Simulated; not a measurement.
# MgF2 (P4_2/mnm): Ge_Mg, q = +2

Aim: the structure, spin and electronic states of Ge_Mg in MgF2 (P4_2/mnm) with charge +2. The model is a cell of 72 host atoms with 1 Mg taken out and 1 Ge put in.

Calculated with an electronic-structure code; plane-wave PAW DFT, PBEsol; relaxation and single points of a defect supercell at fixed charge in a uniform background.

### Step 1. Starting point

The cell holds 72 atoms: 23 Mg, 48 F and 1 Ge. Its edges and angles: a = 9.279 Å, b = 9.279 Å, c = 9.191 Å, α = 90.0°, β = 90.0°, γ = 90.0°. It derives from MgF2 (space group P4_2/mnm). Nearest the centre at fractional (0.500, 0.500, 0.667): Ge68 at 0.00 Å, F15 at 1.99 Å, F71 at 1.99 Å, F28 at 2.00 Å, F54 at 2.00 Å, F34 at 2.00 Å, F48 at 2.00 Å, Mg62 at 3.06 Å. The cell carries charge +2.

Coordinates:

```xyz
72
Lattice="9.2787 0.0000 0.0000 0.0000 9.2787 0.0000 0.0000 0.0000 9.1909" Properties=species:S:1:pos:R:3 pbc="T T T"
Mg    2.3197    2.3197    1.5318
Mg    0.0000    0.0000    0.0000
F     3.2315    3.2315    0.0000
F     3.7276    0.9118    1.5318
F     1.4079    1.4079    0.0000
F     0.9118    3.7276    1.5318
Mg    2.3197    2.3197    4.5955
Mg    0.0000    0.0000    3.0636
F     3.2315    3.2315    3.0636
F     3.7276    0.9118    4.5955
F     1.4079    1.4079    3.0636
F     0.9118    3.7276    4.5955
Mg    2.3197    2.3197    7.6591
Mg    0.0000    0.0000    6.1273
F     3.2315    3.2315    6.1273
F     3.7276    0.9118    7.6591
F     1.4079    1.4079    6.1273
F     0.9118    3.7276    7.6591
Mg    2.3197    6.9591    1.5318
Mg    0.0000    4.6394    0.0000
F     3.2315    7.8709    0.0000
F     3.7276    5.5512    1.5318
F     1.4079    6.0472    0.0000
F     0.9118    8.3669    1.5318
Mg    2.3197    6.9591    4.5955
Mg    0.0000    4.6394    3.0636
F     3.2315    7.8709    3.0636
F     3.7276    5.5512    4.5955
F     1.4079    6.0472    3.0636
F     0.9118    8.3669    4.5955
Mg    2.3197    6.9591    7.6591
Mg    0.0000    4.6394    6.1273
F     3.2315    7.8709    6.1273
F     3.7276    5.5512    7.6591
F     1.4079    6.0472    6.1273
F     0.9118    8.3669    7.6591
Mg    6.9591    2.3197    1.5318
Mg    4.6394    0.0000    0.0000
F     7.8709    3.2315    0.0000
F     8.3669    0.9118    1.5318
F     6.0472    1.4079    0.0000
F     5.5512    3.7276    1.5318
Mg    6.9591    2.3197    4.5955
Mg    4.6394    0.0000    3.0636
F     7.8709    3.2315    3.0636
F     8.3669    0.9118    4.5955
F     6.0472    1.4079    3.0636
F     5.5512    3.7276    4.5955
Mg    6.9591    2.3197    7.6591
Mg    4.6394    0.0000    6.1273
F     7.8709    3.2315    6.1273
F     8.3669    0.9118    7.6591
F     6.0472    1.4079    6.1273
F     5.5512    3.7276    7.6591
Mg    6.9591    6.9591    1.5318
Mg    4.6394    4.6394    0.0000
F     7.8709    7.8709    0.0000
F     8.3669    5.5512    1.5318
F     6.0472    6.0472    0.0000
F     5.5512    8.3669    1.5318
Mg    6.9591    6.9591    4.5955
Mg    4.6394    4.6394    3.0636
F     7.8709    7.8709    3.0636
F     8.3669    5.5512    4.5955
F     6.0472    6.0472    3.0636
F     5.5512    8.3669    4.5955
Mg    6.9591    6.9591    7.6591
Ge    4.6394    4.6394    6.1273
F     7.8709    7.8709    6.1273
F     8.3669    5.5512    7.6591
F     6.0472    6.0472    6.1273
F     5.5512    8.3669    7.6591
```

Known beforehand: the electronic dielectric constant, (2.03, 2.03, 2.06), and the static one, (5.73, 5.73, 4.84), from a response run on this crystal (DFPT, PBEsol) at that run's own cell.

The cell's shortest repeat is 9.2 Å.

### Step 2. Relaxing the atoms, PBEsol

Random displacements of about 0.05 Å break the site symmetry at the start, so that the relaxation can reach a distorted minimum if there is one. Forces are taken at one point at (¼, ¼, ¼). The cell holds 2 electrons fewer than the neutral one, with a uniform background that keeps it neutral on the whole.

qp2.relax/input.yaml

```yaml
crystal:
  lattice:
    - [4.63936861, 0.0, 0.0]
    - [0.0, 4.63936861, 0.0]
    - [0.0, 0.0, 3.06364118]
  atoms:
    - { symbol: Mg, position: [0.5, 0.5, 0.5] }
    - { symbol: Mg, position: [0.0, 0.0, 0.0] }
    - { symbol: F, position: [0.69653738, 0.69653738, 0.0] }
    - { symbol: F, position: [0.80346262, 0.19653738, 0.5] }
    - { symbol: F, position: [0.30346262, 0.30346262, 0.0] }
    - { symbol: F, position: [0.19653738, 0.80346262, 0.5] }
  supercell: [2, 2, 3]
  defects: [{ substitution: { at: 67, symbol: Ge } }]
total_charge: 2
basis:
  ecutwfc: 420
  xc_grid: 2
hamiltonian:
  xc: pbesol
  pseudopotentials: { kind: paw, paw: { folder: soft_1 }, xc_functional: pbe }
kpoints:
  mp_grid: { grid: [1, 1, 1], shift: [0.25, 0.25, 0.25] }
scf:
  occupations: { method: fixed }
  max_iter: 60
output:
  forces: true
  charged_corrections: { epsilon: [2.03, 2.03, 2.06], static_epsilon: [5.73, 5.73, 4.84] }
relax:
  f_tol: 0.02
  max_steps: 80
  random_displacement: { amplitude: 0.05, seed: 6195 }
checkpoint:
  write: "../qp2.relax.run"
  compress: false
  write_wavefunctions: true
  write_every: 100000
```

The run is started by

```console
$ dft run input.yaml --threads 4 --pin off --max-ram 15073MiB --backend cpu --events-out ev --progress --plain --runs-dir out
```

Numbers of over 12 decimals in the logs are rounded to 6 here.

The log of the run:

```text
[... repeated set-up lines and file paths are left out, and long positions are rounded to six places ...]
Engine: dft, aarch64-unknown-linux-gnu
Pseudopotentials: kind: paw
Pseudopotential: Mg, paw, valence charge 10, recommended cutoff 420 eV (normal), soft_1/Mg.paw
Pseudopotential: F, paw, valence charge 7, recommended cutoff 420 eV (normal), soft_1/F.paw
Pseudopotential: Ge, paw, valence charge 14, recommended cutoff 420 eV (normal), soft_1/Ge.paw
Functional definition: PBEsol
  exchange = pbesol_x
  correlation = pbesol_c
Crystal: 72 atoms, lattice volume = 791.292 Å³
Basis set: ecut = 420 eV, 15483 PW (Γ), exchange–correlation on 128×128×128 points (8 copies of the dense FFT grid, shifted against one another)
Bands: 361, of which v1, the nominal top of the filled ones, is band 289 counted from 1 (288 counted from 0)
Symmetry: 1 space group operations
k-points: 1
Non-local potential: Mg, projectors of the file, l = 0: 3, l = 1: 2, l = 2: 1
Non-local potential: F, projectors of the file, l = 0: 2, l = 1: 2, l = 2: 1
Non-local potential: Ge, projectors of the file, l = 0: 2, l = 1: 2, l = 2: 3, l = 3: 1
PAW form: soft (Blöchl's): semilocal exchange-correlation on the pseudo side does not see the compensation charge
PAW frozen core: Mg, regenerated for the run's functional, and the local potential with it (the file was generated under x = pbe(κ = 0.804, μ = 0.219515), c = pbe(β = 0.066725))
PAW frozen core: F, regenerated for the run's functional, and the local potential with it (the file was generated under x = pbe(κ = 0.804, μ = 0.219515), c = pbe(β = 0.066725))
PAW frozen core: Ge, regenerated for the run's functional, and the local potential with it (the file was generated under x = pbe(κ = 0.804, μ = 0.219515), c = pbe(β = 0.066725))
PAW one-centre angular grid: Mg, 110 points (default); XC on 64 Gauss nodes
PAW one-centre angular grid: F, 110 points (default); XC on 64 Gauss nodes
PAW one-centre angular grid: Ge, 590 points (default); XC on 64 Gauss nodes
Initial density: superposition of atomic densities (chi_scale 0.1, normalization cell, long waves kept (reshape's long-wave potential 0.08 eV rms))
Initial wavefunctions: pseudopotential atomic-orbital guess
Functional: x = pbesol(κ = 0.804, μ = 0.123457), c = pbesol(β = 0.046)
SCF iter   1: F=—  HF=-86805.700796 eV  |F-HF|=—  |Δ(HF+E_count)|=         —  Δρ=1.20e-1  dr2=7.98e1  ethr=3.10e-3  ⟨swp⟩=5.0  Hψ=1067  notcnv=0  defer=70
preconditioner: auto → Resta (q_TF=auto, 2.589 Å⁻¹)  ε∞=3.0  [insulator: Δε(μ)=3.561 eV  Ē_g=18.271 eV  n_scr=250 (ndim 8)  ℏωp=25.9 eV  f_vac=0.004  ε∞_Penn≈3.0]
SCF iter   2: F=—  HF=-86781.074013 eV  |F-HF|=—  |Δ(HF+E_count)|=    2.46e1  Δρ=5.23e-2  dr2=1.97e1  ethr=3.10e-3  ⟨swp⟩=3.0  Hψ=659  notcnv=0  defer=69
SCF iter   3: F=—  HF=-86776.340338 eV  |F-HF|=—  |Δ(HF+E_count)|=    4.73e0  Δρ=2.14e-2  dr2=3.65e0  ethr=3.10e-3  ⟨swp⟩=2.0  Hψ=653  notcnv=0  defer=68
SCF iter   4: F=—  HF=-86775.301755 eV  |F-HF|=—  |Δ(HF+E_count)|=    1.04e0  Δρ=5.86e-3  dr2=2.61e-1  ethr=6.31e-4  ⟨swp⟩=3.0  Hψ=587  notcnv=0  defer=70
SCF iter   5: F=—  HF=-86775.290139 eV  |F-HF|=—  |Δ(HF+E_count)|=   1.16e-2  Δρ=2.64e-3  dr2=4.14e-2  ethr=4.52e-5  ⟨swp⟩=3.0  Hψ=587  notcnv=0  defer=70
SCF iter   6: F=—  HF=-86775.290504 eV  |F-HF|=—  |Δ(HF+E_count)|=   3.65e-4  Δρ=1.11e-3  dr2=6.21e-3  ethr=7.16e-6  ⟨swp⟩=3.0  Hψ=495  notcnv=0  defer=70
SCF iter   7: F=—  HF=-86775.295564 eV  |F-HF|=—  |Δ(HF+E_count)|=   5.06e-3  Δρ=3.30e-4  dr2=6.52e-4  ethr=1.07e-6  ⟨swp⟩=2.0  Hψ=493  notcnv=0  defer=70
SCF iter   8: F=—  HF=-86775.295814 eV  |F-HF|=—  |Δ(HF+E_count)|=   2.51e-4  Δρ=1.61e-4  dr2=1.38e-4  ethr=1.13e-7  ⟨swp⟩=2.0  Hψ=493  notcnv=0  defer=70
SCF iter   9: F=—  HF=-86775.295892 eV  |F-HF|=—  |Δ(HF+E_count)|=   7.73e-5  Δρ=4.17e-5  dr2=1.10e-5  ethr=2.39e-8  ⟨swp⟩=2.0  Hψ=420  notcnv=0  defer=70
SCF iter  10: F=-86775.295898 eV  HF=-86775.295898 eV  |F-HF|=2.04e-7  |Δ(HF+E_count)|=   5.96e-6  Δρ=1.96e-5  dr2=2.14e-6  ethr=1.73e-9  ⟨swp⟩=4.0  Hψ=998  notcnv=0
SCF 1 converged in 10 iterations: F = -86775.295898 eV  dr2 = 2.14e-6
  greatest PAW one-centre occupation: 1.000 electrons in one spin orbital (limit 2), on the Mg atom at site 55 (counted from 0), in its partial waves of l = 0
relax step   1: F+E_penalty+E_count = -86775.29589791 eV  Δ(F+E_penalty+E_count) = +0.000e0 eV  max|allowed force component| = 2.432e0 eV/Å  Δτ_max = 0.0000 Å  (10 SCF iters, dr2 threshold 1.00e-5 eV, accepted)
[... the SCF cycles and remarks between the steps are left out from here to the last step ...]
relax step   2: F+E_penalty+E_count = -86777.13168721 eV  Δ(F+E_penalty+E_count) = -1.836e0 eV  max|allowed force component| = 1.764e0 eV/Å  Δτ_max = 0.0911 Å  (6 SCF iters, dr2 threshold 1.00e-4 eV, accepted)
relax step   3: F+E_penalty+E_count = -86778.26398524 eV  Δ(F+E_penalty+E_count) = -1.132e0 eV  max|allowed force component| = 1.195e0 eV/Å  Δτ_max = 0.1963 Å  (6 SCF iters, dr2 threshold 1.00e-4 eV, accepted)
relax step   4: F+E_penalty+E_count = -86778.54766802 eV  Δ(F+E_penalty+E_count) = -2.837e-1 eV  max|allowed force component| = 1.250e-1 eV/Å  Δτ_max = 0.0619 Å  (5 SCF iters, dr2 threshold 1.00e-4 eV, accepted)
relax step   5: F+E_penalty+E_count = -86778.54314784 eV  Δ(F+E_penalty+E_count) = +4.520e-3 eV  max|allowed force component| = 3.171e-1 eV/Å  Δτ_max = 0.0301 Å  (6 SCF iters, dr2 threshold 9.77e-7 eV, rejected (line search))
SCF iter   1: F=—  HF=-86778.553300 eV  |F-HF|=—  |Δ(HF+E_count)|=         —  Δρ=1.72e-3  dr2=1.17e-2  ethr=1.59e-5  ⟨swp⟩=5.0  Hψ=764  notcnv=0  defer=70
SCF iter   2: F=—  HF=-86778.551253 eV  |F-HF|=—  |Δ(HF+E_count)|=   2.05e-3  Δρ=8.97e-4  dr2=3.31e-3  ethr=2.03e-6  ⟨swp⟩=2.0  Hψ=654  notcnv=0  defer=70
SCF iter   3: F=—  HF=-86778.550736 eV  |F-HF|=—  |Δ(HF+E_count)|=   5.18e-4  Δρ=1.36e-4  dr2=8.03e-5  ethr=5.72e-7  ⟨swp⟩=2.0  Hψ=585  notcnv=0  defer=70
SCF iter   4: F=—  HF=-86778.552504 eV  |F-HF|=—  |Δ(HF+E_count)|=   1.77e-3  Δρ=5.17e-5  dr2=9.24e-6  ethr=1.39e-8  ⟨swp⟩=2.0  Hψ=560  notcnv=0  defer=67
SCF iter   5: F=—  HF=-86778.552507 eV  |F-HF|=—  |Δ(HF+E_count)|=   2.40e-6  Δρ=1.41e-5  dr2=8.64e-7  ethr=1.60e-9  ⟨swp⟩=2.0  Hψ=560  notcnv=0  defer=67
SCF iter   6: F=—  HF=-86778.552507 eV  |F-HF|=—  |Δ(HF+E_count)|=   2.71e-7  Δρ=4.82e-6  dr2=1.30e-7  ethr=1.73e-11  ⟨swp⟩=4.0  Hψ=1201  notcnv=0
SCF iter   7: F=-86778.552507 eV  HF=-86778.552507 eV  |F-HF|=2.68e-9  |Δ(HF+E_count)|=   9.34e-9  Δρ=1.46e-6  dr2=1.44e-8  ethr=1.73e-11  ⟨swp⟩=4.0  Hψ=1008  notcnv=0
SCF 6 converged in 7 iterations: F = -86778.552507 eV  dr2 = 1.44e-8
relax step   6: F+E_penalty+E_count = -86778.55250709 eV  Δ(F+E_penalty+E_count) = -4.839e-3 eV  max|allowed force component| = 9.308e-3 eV/Å  Δτ_max = 0.0112 Å  (7 SCF iters, accepted)
NSCF: frozen V_eff on 1 k-points
the band table was solved once a step of the walk had ended and its energy, with any forces and stress, was formed, with the checks that follow a solve (1496 applications of the Hamiltonian). They found nothing against the state; [...]
SCF converged after 7 iterations
Free energy (F): -86778.552507 eV
Harris-Foulkes:  -86778.552507 eV  (|F-HF|=2.68e-9)
Internal energy: -86778.552507 eV  (E = F + TS)
E sigma→0 (E₀):  -86778.552507 eV
Fermi energy:    2.341693 eV
--- Per-component energies (eV) ---
  E_band       = -9728.361691
  E_kinetic    = 11244.338835
  E_local      = -67110.083463  (includes V_loc(G=0)·N_el)
  E_nonlocal   = 8918.251673
  E_hartree    = 23784.714077
  E_xc         = -4331.141742
  E_vxc        = -5567.758646  (∫ρ·V_xc dr)
  E_paw        = -18168.315946  (= ΣΔE_a)
  E_vpaw       = -4782.570834  (= ΣTr[D̂ρ^β])
  E_aug_tail   = 0.029828  (compensation charges beyond the density's cutoff)
  E_ewald      = -41120.654788
  E_core_change = 4.309019  (= ΣΔE_core)
  E_smearing   = -0.000000  (= −TS)
  E_closure    = 0.000000  (closes the sum)
  E_deformation_potential = 25.859064  (in the stress; not in F)
  Σ components = -86778.552507   (vs F -86778.552507, Δ=0.00e0)
--- Forces (eV/Å), atoms counted from 1 ---
  atom   1  Mg     0.00001985     0.00026009    -0.00022153
  atom   2  Mg     0.00032405     0.00030699     0.00019201
  [... 12 atoms left out ...]
  atom  15  F     -0.00088875    -0.00152385    -0.00055920
  [... 12 atoms left out ...]
  atom  28  F      0.00007583     0.00000494    -0.00186021
  [... 5 atoms left out ...]
  atom  34  F     -0.00003465     0.00004608     0.00158925
  atom  35  F      0.00002387    -0.00047295    -0.00039274
  [... 12 atoms left out ...]
  atom  48  F      0.00058943    -0.00047852    -0.00179465
  [... 5 atoms left out ...]
  atom  54  F      0.00060543     0.00031417     0.00191775
  [... 1 atom left out ...]
  atom  56  Mg     0.00005683     0.00010997    -0.00899208
  [... 5 atoms left out ...]
  atom  62  Mg    -0.00033194     0.00056035     0.00930769
  [... 5 atoms left out ...]
  atom  68  Ge    -0.00001162    -0.00057698    -0.00007392
  [... 2 atoms left out ...]
  atom  71  F      0.00130847     0.00161510     0.00026328
  [... 1 atom left out ...]
  max |Σ_I F_I| component: 3.18e-5 eV/Å
--- Charged-cell corrections in eV (Makov–Payne, q = +2.000 e, ε = [5.730, 5.730, 4.840]) ---
  F (periodic)     = -86778.552507  (uncorrected; the corrections below are reported, never added to it)
  E_corr1          = +1.627891  (monopole, q²α_M/2ε̄L, of the cell on which ε is isotropic)
  F Makov-Payne    = -86776.924616  (F + E_corr1; no measured alignment; for a localised charge, not one spread in a band: unchecked)
  no potential alignment in this run, which stands beside a crystal: run the host's input off dft write-host-input, and read the two finished runs by dft place-levels (neither reads a slab, a wire or a sheet, whose cell leaves a vacuum)
--- Band table (eV) ---
  k-point 0: bands = ["-68.6657", "-68.6637", "-68.1328", "-68.1328", [... 353 left out ...] "17.8548", "17.8805", "17.9506", "17.9618"]
--- Relaxed structure (6 steps of the walk, 5 accepted, 0 SCFs on fresh bases) ---
  F+E_penalty+E_count = -86778.55250709 eV   max|allowed force component| = 9.308e-3 eV/Å
  atoms:
    - { symbol: Mg, position: [0.251742, 0.251516, 0.166838] }
    - { symbol: Mg, position: [0.000358, 0.000166, 0.003351] }
    [... 12 atoms left out ...]
    - { symbol: F, position: [0.361928, 0.361797, 0.666833] }
    [... 12 atoms left out ...]
    - { symbol: F, position: [0.407784, 0.592783, 0.518976] }
    [... 5 atoms left out ...]
    - { symbol: F, position: [0.407795, 0.592791, 0.814685] }
    - { symbol: F, position: [0.153997, 0.651737, 0.666850] }
    [... 12 atoms left out ...]
    - { symbol: F, position: [0.592947, 0.407548, 0.518985] }
    [... 5 atoms left out ...]
    - { symbol: F, position: [0.592947, 0.407536, 0.814673] }
    [... 1 atom left out ...]
    - { symbol: Mg, position: [0.500369, 0.500154, 0.007525] }
    [... 5 atoms left out ...]
    - { symbol: Mg, position: [0.500409, 0.500123, 0.326124] }
    [... 5 atoms left out ...]
    - { symbol: Ge, position: [0.500373, 0.500178, 0.666831] }
    [... 2 atoms left out ...]
    - { symbol: F, position: [0.638811, 0.638554, 0.666832] }
    [... 1 atom left out ...]
```

Elapsed: 90 s, on 4 threads of Arm Neoverse V1, shared host; peak memory 1.8 GiB; 5.6 min of CPU time.

Relaxation path:

| step | energy less that of the first step (eV) | largest force component (eV/Å) |
| --- | --- | --- |
| 1 | 0.0000 | 2.4316 |
| 2 | -1.8358 | 1.7643 |
| 3 | -2.9681 | 1.1946 |
| 4 | -3.2518 | 0.1250 |
| 5 | -3.2473 | 0.3171 |
| 6 | -3.2566 | 0.0093 |

Relaxation step 5 was tried and not accepted.

The atoms that moved most (Å, from the sites as typed, ahead of the random displacement, the mean shift of all atoms taken out):

| atom | dx | dy | dz | length |
| --- | --- | --- | --- | --- |
| F48 | -0.053 | 0.052 | 0.173 | 0.188 |
| F54 | -0.053 | 0.052 | -0.173 | 0.188 |
| F28 | 0.053 | -0.052 | 0.173 | 0.188 |
| F34 | 0.053 | -0.052 | -0.173 | 0.188 |
| F71 | -0.124 | -0.124 | 0.000 | 0.175 |
| F15 | 0.123 | 0.124 | 0.000 | 0.175 |
| Mg43 | 0.072 | -0.072 | 0.006 | 0.102 |
| Mg31 | -0.072 | 0.072 | -0.006 | 0.102 |

The largest force component ends at 0.0093 eV/Å, within the tolerance of 0.02 eV/Å. The energy fell by 3.26 eV, counted from the randomly displaced start.

Neighbours of Ge68 at the end:

| atom | distance (Å) |
| --- | --- |
| F71 | 1.816 |
| F15 | 1.816 |
| F34 | 1.823 |
| F48 | 1.823 |
| F28 | 1.823 |
| F54 | 1.823 |
| Mg56 | 3.131 |
| Mg62 | 3.131 |

(Continued in part 2 of 2.)

[Logs are printed without paths, hosts, clocks, repeated set-up lines and the standing remarks that a program may print on its own settings, such as how far it seeks lower states.]

[Hosts, paths, dates, database ids (printed as entryN), source tags and the programs' standing remarks are cut or masked in the printed files.]

[A defect's name tells the site on which it was built; relaxed atoms can leave that site.]

[For some hosts the program warned that the k-mesh of the response run may be too coarse for force constants and the static dielectric constant; such warnings are not shown here.]
